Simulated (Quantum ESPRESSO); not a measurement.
# Grüneisen parameters and expansion of KBr (Fm-3m)

Which modes of KBr drive its thermal expansion?

Measurements to reproduce:
- volume expansion coefficient 116.1 1e-6/K and heat capacity C_P per formula unit 52.3 J/mol/K near room temperature (given in “High-Throughput Prediction of Finite-Temperature Properties using the Quasi-Harmonic Approximation”, 2016, arXiv:1603.06924)
- volume expansion coefficient 117.6 1e-6/K near room temperature (given in “Descriptors for thermal expansion in solids”, 2017, arXiv:1701.03966)

Main program and level: Quantum ESPRESSO 7.5; DFT LDA, scalar-relativistic, plane waves, PseudoDojo norm-conserving pseudopotentials.

**1. The starting structure**

The structure is cubic, space group Fm-3m (No. 225). The conventional cell has a = 6.600 Å, b = 6.600 Å, c = 6.600 Å, α = 90.00°, β = 90.00°, γ = 90.00°. Nearest to K lie 6 Br at 3.30 Å. Nearest to Br lie 6 K at 3.30 Å. Farther neighbours and most contacts between anions are not listed.

**2. Probe on a coarse mesh**

A cheap single point shows whether the cell is a metal or an insulator and how far it is from rest; that sets the k-mesh and the occupations of what follows.

File probe.in:

```
&CONTROL
  calculation = 'scf'
  prefix      = 'x'
  outdir      = './tmp'
  pseudo_dir  = './pseudo'
  tprnfor     = .true.
  tstress     = .true.
  verbosity   = 'high'
/
&SYSTEM
  ibrav       = 0
  nat         = 2
  ntyp        = 2
  ecutwfc     = 72.0
  occupations = 'smearing'
  smearing    = 'gaussian'
  degauss     = 0.01
/
&ELECTRONS
  conv_thr         = 1.0d-07
  mixing_beta      = 0.7
  electron_maxstep = 100
/
ATOMIC_SPECIES
 K      39.0983  K.upf
 Br     79.9040  Br.upf
CELL_PARAMETERS angstrom
     0.000000000    3.300000000    3.300000000
     3.300000000    0.000000000    3.300000000
     3.300000000    3.300000000    0.000000000
ATOMIC_POSITIONS crystal
 K      0.000000000   0.000000000   0.000000000
 Br     0.500000000   0.500000000   0.500000000
K_POINTS automatic
 6 6 6 0 0 0
```

Run with:

```sh
OMP_NUM_THREADS=1 mpirun -n 8 pw.x -nk 8 -in probe.in > probe.out
```

Output:

```text
Program PWSCF v.7.5

     This program is part of the open-source Quantum ESPRESSO suite
     for quantum simulation of materials; please cite
         "P. Giannozzi et al., J. Phys.:Condens. Matter 21 395502 (2009);
         "P. Giannozzi et al., J. Phys.:Condens. Matter 29 465901 (2017);
         "P. Giannozzi et al., J. Chem. Phys. 152 154105 (2020);
     in publications or presentations arising from this work. More details at

     Message from routine setup:
     using ibrav=0 with symmetry is DISCOURAGED, use correct ibrav instead

     G-vector sticks info
     --------------------
     sticks:   dense  smooth     PW     G-vecs:    dense   smooth      PW
     Sum        1531    1531    439                39957    39957    6183

     Using Slab Decomposition

     bravais-lattice index     =            0
     lattice parameter (alat)  =       8.8192  a.u.
     unit-cell volume          =     485.0298 (a.u.)^3
     number of atoms/cell      =            2
     number of atomic types    =            2
     number of electrons       =        16.00
     number of Kohn-Sham states=           12
     kinetic-energy cutoff     =      72.0000  Ry
     charge density cutoff     =     288.0000  Ry
     scf convergence threshold =      1.0E-07
     mixing beta               =       0.7000
     number of iterations used =            8  plain     mixing
     Exchange-correlation= SLA  PW   NOGX NOGC
                           (   1   4   0   0   0   0   0)

     celldm(1)=   8.819172  celldm(2)=   0.000000  celldm(3)=   0.000000
     celldm(4)=   0.000000  celldm(5)=   0.000000  celldm(6)=   0.000000

     crystal axes: (cart. coord. in units of alat)
               a(1) = (   0.000000   0.707107   0.707107 )
               a(2) = (   0.707107   0.000000   0.707107 )
               a(3) = (   0.707107   0.707107   0.000000 )

     reciprocal axes: (cart. coord. in units 2 pi/alat)
               b(1) = ( -0.707107  0.707107  0.707107 )
               b(2) = (  0.707107 -0.707107  0.707107 )
               b(3) = (  0.707107  0.707107 -0.707107 )

     PseudoPot. # 1 for K  read from file:
     ./pseudo/K.upf
     Pseudo is Norm-conserving + core correction, Zval =  9.0
     Using radial grid of 2170 points,  6 beta functions with:
                l(1) =   0
                l(2) =   0
                l(3) =   1
                l(4) =   1
                l(5) =   2
                l(6) =   2

     PseudoPot. # 2 for Br read from file:
     ./pseudo/Br.upf
     Pseudo is Norm-conserving + core correction, Zval =  7.0
     Using radial grid of 1084 points,  6 beta functions with:
                l(1) =   0
                l(2) =   0
                l(3) =   1
                l(4) =   1
                l(5) =   2
                l(6) =   2

     atomic species   valence    mass     pseudopotential
     K                 9.00    39.09830     K ( 1.00)
     Br                7.00    79.90400     Br( 1.00)

     48 Sym. Ops., with inversion, found

                                    s                        frac. trans.

      isym =  1     identity

 cryst.   s( 1) = (     1          0          0      )
                  (     0          1          0      )
                  (     0          0          1      )

 cart.    s( 1) = (  1.0000000 -0.0000000  0.0000000 )
                  ( -0.0000000  1.0000000  0.0000000 )
                  ( -0.0000000  0.0000000  1.0000000 )

      isym =  2     180 deg rotation - cart. axis [0,0,1]

 cryst.   s( 2) = (     0          1         -1      )
                  (     1          0         -1      )
                  (     0          0         -1      )

 cart.    s( 2) = ( -1.0000000  0.0000000  0.0000000 )
                  (  0.0000000 -1.0000000  0.0000000 )
                  (  0.0000000 -0.0000000  1.0000000 )

      isym =  3     180 deg rotation - cart. axis [0,1,0]

 cryst.   s( 3) = (     0         -1          1      )
                  (     0         -1          0      )
                  (     1         -1          0      )

 cart.    s( 3) = ( -1.0000000 -0.0000000 -0.0000000 )
                  (  0.0000000  1.0000000 -0.0000000 )
                  (  0.0000000  0.0000000 -1.0000000 )

      isym =  4     180 deg rotation - cart. axis [1,0,0]

 cryst.   s( 4) = (    -1          0          0      )
                  (    -1          0          1      )
                  (    -1          1          0      )

 cart.    s( 4) = (  1.0000000  0.0000000 -0.0000000 )
                  ( -0.0000000 -1.0000000 -0.0000000 )
                  ( -0.0000000 -0.0000000 -1.0000000 )

      isym =  5     180 deg rotation - cart. axis [1,1,0]

 cryst.   s( 5) = (    -1          0          1      )
[...]
cart.    s( 5) = ( -0.0000000  1.0000000 -0.0000000 )
[...]
isym =  6     180 deg rotation - cart. axis [1,-1,0]

 cryst.   s( 6) = (     0         -1          0      )
[...]
cart.    s( 6) = (  0.0000000 -1.0000000 -0.0000000 )
[...]
isym =  7      90 deg rotation - cart. axis [0,0,-1]

 cryst.   s( 7) = (     0          1          0      )
[...]
cart.    s( 7) = (  0.0000000  1.0000000  0.0000000 )
[...]
isym =  8      90 deg rotation - cart. axis [0,0,1]

 cryst.   s( 8) = (     1          0         -1      )
[...]
cart.    s( 8) = ( -0.0000000 -1.0000000  0.0000000 )
[...]
isym =  9     180 deg rotation - cart. axis [1,0,1]

 cryst.   s( 9) = (    -1          1          0      )
[...]
cart.    s( 9) = (  0.0000000  0.0000000  1.0000000 )
[...]
isym = 10     180 deg rotation - cart. axis [-1,0,1]

 cryst.   s(10) = (     0          0         -1      )
[...]
cart.    s(10) = ( -0.0000000  0.0000000 -1.0000000 )
[...]
isym = 11      90 deg rotation - cart. axis [0,1,0]

 cryst.   s(11) = (     0          0          1      )
[...]
cart.    s(11) = ( -0.0000000 -0.0000000  1.0000000 )
[...]
isym = 12      90 deg rotation - cart. axis [0,-1,0]

 cryst.   s(12) = (     1         -1          0      )
[...]
cart.    s(12) = (  0.0000000 -0.0000000 -1.0000000 )
[...]
isym = 13     180 deg rotation - cart. axis [0,1,1]

 cryst.   s(13) = (     1          0          0      )
[...]
cart.    s(13) = ( -1.0000000  0.0000000 -0.0000000 )
[...]
7.0810   8.7629  10.6652  10.6655

     occupation numbers
     1.0000   1.0000   1.0000   1.0000   1.0000   1.0000   1.0000   1.0000
     0.0000   0.0000   0.0000   0.0000

          k = 0.2357 0.0000-0.0000 (  4957 PWs)   bands (ev):

   -26.6212 -11.5704 -10.3052 -10.3052 -10.2303   0.3464   0.7434   0.7434
     5.6908   7.5418   8.8780   8.8788

     occupation numbers
     1.0000   1.0000   1.0000   1.0000   1.0000   1.0000   1.0000   1.0000
     0.0000   0.0000   0.0000   0.0000

          k = 0.3536 0.1179-0.1179 (  5004 PWs)   bands (ev):

   -26.6186 -11.5995 -10.3117 -10.3100 -10.1859  -0.0124   0.5654   0.6181
     6.6521   7.4350   9.5671   9.6366

     occupation numbers
     1.0000   1.0000   1.0000   1.0000   1.0000   1.0000   1.0000   1.0000
     0.0000   0.0000   0.0000   0.0000

          k =-0.2357-0.4714 0.4714 (  5018 PWs)   bands (ev):

   -26.6165 -11.6309 -10.3204 -10.3101 -10.1368  -0.2486   0.3969   0.4968
     7.2768   8.3406   9.8153  10.1356

     occupation numbers
     1.0000   1.0000   1.0000   1.0000   1.0000   1.0000   1.0000   1.0000
     0.0000   0.0000   0.0000   0.0000

          k =-0.1179-0.3536 0.3536 (  4996 PWs)   bands (ev):

   -26.6170 -11.6354 -10.3275 -10.3020 -10.1284  -0.2133   0.4360   0.4935
     7.2563   8.2624   9.6222   9.6613

     occupation numbers
     1.0000   1.0000   1.0000   1.0000   1.0000   1.0000   1.0000   1.0000
     0.0000   0.0000   0.0000   0.0000

          k = 0.0000-0.2357 0.2357 (  4992 PWs)   bands (ev):

[...]
occupation numbers
[...]
k = 0.4714 0.0000-0.0000 (  5013 PWs)   bands (ev):

[...]
occupation numbers
[...]
k =-0.1179-0.5893 0.5893 (  4998 PWs)   bands (ev):

[...]
occupation numbers
[...]
k =-0.0000-0.4714 0.4714 (  5008 PWs)   bands (ev):

[...]
occupation numbers
[...]
k =-0.7071 0.0000 0.0000 (  4992 PWs)   bands (ev):

   -26.6152 -11.4349 -10.3948 -10.3348 -10.3348  -0.0172   0.5374   0.5374
     6.4026   7.6955   9.9722  10.2840

     occupation numbers
     1.0000   1.0000   1.0000   1.0000   1.0000   1.0000   1.0000   1.0000
     0.0000   0.0000   0.0000   0.0000

          k =-0.2357-0.4714 0.7071 (  5014 PWs)   bands (ev):

   -26.6166 -11.5775 -10.3385 -10.3192 -10.1919  -0.0804   0.4404   0.4733
     7.3886   7.5581   9.4360  10.3525

     occupation numbers
     1.0000   1.0000   1.0000   1.0000   1.0000   1.0000   1.0000   1.0000
     0.0000   0.0000   0.0000   0.0000

          k =-0.1179-0.3536 0.5893 (  5028 PWs)   bands (ev):

   -26.6156 -11.5652 -10.3491 -10.3354 -10.1876  -0.0389   0.2793   0.4183
     7.7352   8.1332   9.0937   9.7209

     occupation numbers
     1.0000   1.0000   1.0000   1.0000   1.0000   1.0000   1.0000   1.0000
     0.0000   0.0000   0.0000   0.0000

          k =-0.7071 0.2357 0.0000 (  5004 PWs)   bands (ev):

   -26.6151 -11.4993 -10.3797 -10.3497 -10.2424   0.0922   0.3325   0.3639
     7.1415   8.4401   8.8299   9.8144

     occupation numbers
     1.0000   1.0000   1.0000   1.0000   1.0000   1.0000   1.0000   1.0000
     0.0000   0.0000   0.0000   0.0000

     the Fermi energy is     2.0236 ev

!    total energy              =     -91.66357699 Ry
     estimated scf accuracy    <          4.0E-09 Ry
     smearing contrib. (-TS)   =      -0.00000000 Ry
     internal energy E=F+TS    =     -91.66357699 Ry

     The total energy is F=E-TS. E is the sum of the following terms:
     one-electron contribution =     -29.22020880 Ry
     hartree contribution      =      19.17802281 Ry
     xc contribution           =     -22.82351583 Ry
     ewald contribution        =     -58.79787517 Ry

     convergence has been achieved in   7 iterations

     Forces acting on atoms (cartesian axes, Ry/au):

     atom    1 type  1   force =    -0.00000000   -0.00000000    0.00000000
     atom    2 type  2   force =    -0.00000000   -0.00000000   -0.00000000
     The non-local contrib.  to forces
     atom    1 type  1   force =     0.00000000    0.00000000    0.00000000
     atom    2 type  2   force =     0.00000000    0.00000000   -0.00000000
     The ionic contribution  to forces
     atom    1 type  1   force =     0.00000000    0.00000000    0.00000000
     atom    2 type  2   force =     0.00000000   -0.00000000    0.00000000
     The local contribution  to forces
     atom    1 type  1   force =    -0.00000000   -0.00000000    0.00000000
     atom    2 type  2   force =    -0.00000000   -0.00000000   -0.00000000
     The core correction contribution to forces
     atom    1 type  1   force =     0.00000000   -0.00000000    0.00000000
     atom    2 type  2   force =    -0.00000000    0.00000000   -0.00000000
     The Hubbard contrib.    to forces
     atom    1 type  1   force =     0.00000000    0.00000000    0.00000000
     atom    2 type  2   force =     0.00000000    0.00000000    0.00000000
     The SCF correction term to forces
     atom    1 type  1   force =    -0.00000000   -0.00000000    0.00000000
     atom    2 type  2   force =    -0.00000000   -0.00000000   -0.00000000

     Total force =     0.000000     Total SCF correction =     0.000000

     Computing stress (Cartesian axis) and pressure

          total   stress  (Ry/bohr**3)                   (kbar)     P=      -16.62
  -0.00011298   0.00000000   0.00000000          -16.62        0.00        0.00
   0.00000000  -0.00011298   0.00000000            0.00      -16.62        0.00
   0.00000000   0.00000000  -0.00011298            0.00        0.00      -16.62

     kinetic stress (kbar)   5926.51     -0.00     -0.00
                               -0.00   5926.51     -0.00
                               -0.00     -0.00   5926.51

     local   stress (kbar)  -5566.33     -0.00      0.00
                               -0.00  -5566.33      0.00
                                0.00      0.00  -5566.33

     nonloc. stress (kbar)   5376.44     -0.00     -0.00
                               -0.00   5376.44     -0.00
                               -0.00     -0.00   5376.44

     hartree stress (kbar)   1938.84      0.00      0.00
                                0.00   1938.84      0.00
                                0.00      0.00   1938.84

     exc-cor stress (kbar)   1114.72      0.00      0.00
                                0.00   1114.72      0.00
                                0.00      0.00   1114.72

     corecor stress (kbar)  -2862.51     -0.00     -0.00
                               -0.00  -2862.51     -0.00
                               -0.00     -0.00  -2862.51

     ewald   stress (kbar)  -5944.29      0.00      0.00
                                0.00  -5944.29      0.00
                                0.00      0.00  -5944.29

     hubbard stress (kbar)      0.00      0.00      0.00
                                0.00      0.00      0.00
                                0.00      0.00      0.00

     DFT-D   stress (kbar)      0.00      0.00      0.00
[...]
XDM     stress (kbar)      0.00      0.00      0.00
[...]
dft-nl  stress (kbar)      0.00      0.00      0.00
                                0.00      0.00      0.00
                                0.00      0.00      0.00

     TS-vdW  stress (kbar)      0.00      0.00      0.00
                                0.00      0.00      0.00
                                0.00      0.00      0.00

     MDB     stress (kbar)      0.00      0.00      0.00
                                0.00      0.00      0.00
                                0.00      0.00      0.00

     3D-RISM stress (kbar)      0.00      0.00      0.00
                                0.00      0.00      0.00
                                0.00      0.00      0.00

     Writing all to output data dir ./tmp/x.save/ :
     XML data file, charge density, pseudopotentials, collected wavefunctions

   JOB DONE.
```

Wall time 3.5 s (8 MPI ranks of Intel Xeon 6975P-C (Granite Rapids), shared host).

Numbers from this step:

```
volume per atom   : 35.94 Å³
pressure          : -1.662 GPa
gap on the k-mesh : 4.032 eV
```

The start is under -1.7 GPa at this level and looks like an insulator or semiconductor on this mesh.

(Part 1 of 8 ends here.)

[Logs are printed without paths, hosts, clocks, repeated set-up lines and the standing remarks that a program may print on its own settings, such as how far it seeks lower states.]

[Hosts, paths, dates, database ids (printed as entryN), source tags and the programs' standing remarks are cut or masked in the printed files.]

[A step with changed settings may run another functional than the one named; its input shows which.]

[Of the runs on displaced cells, only some may be shown.]
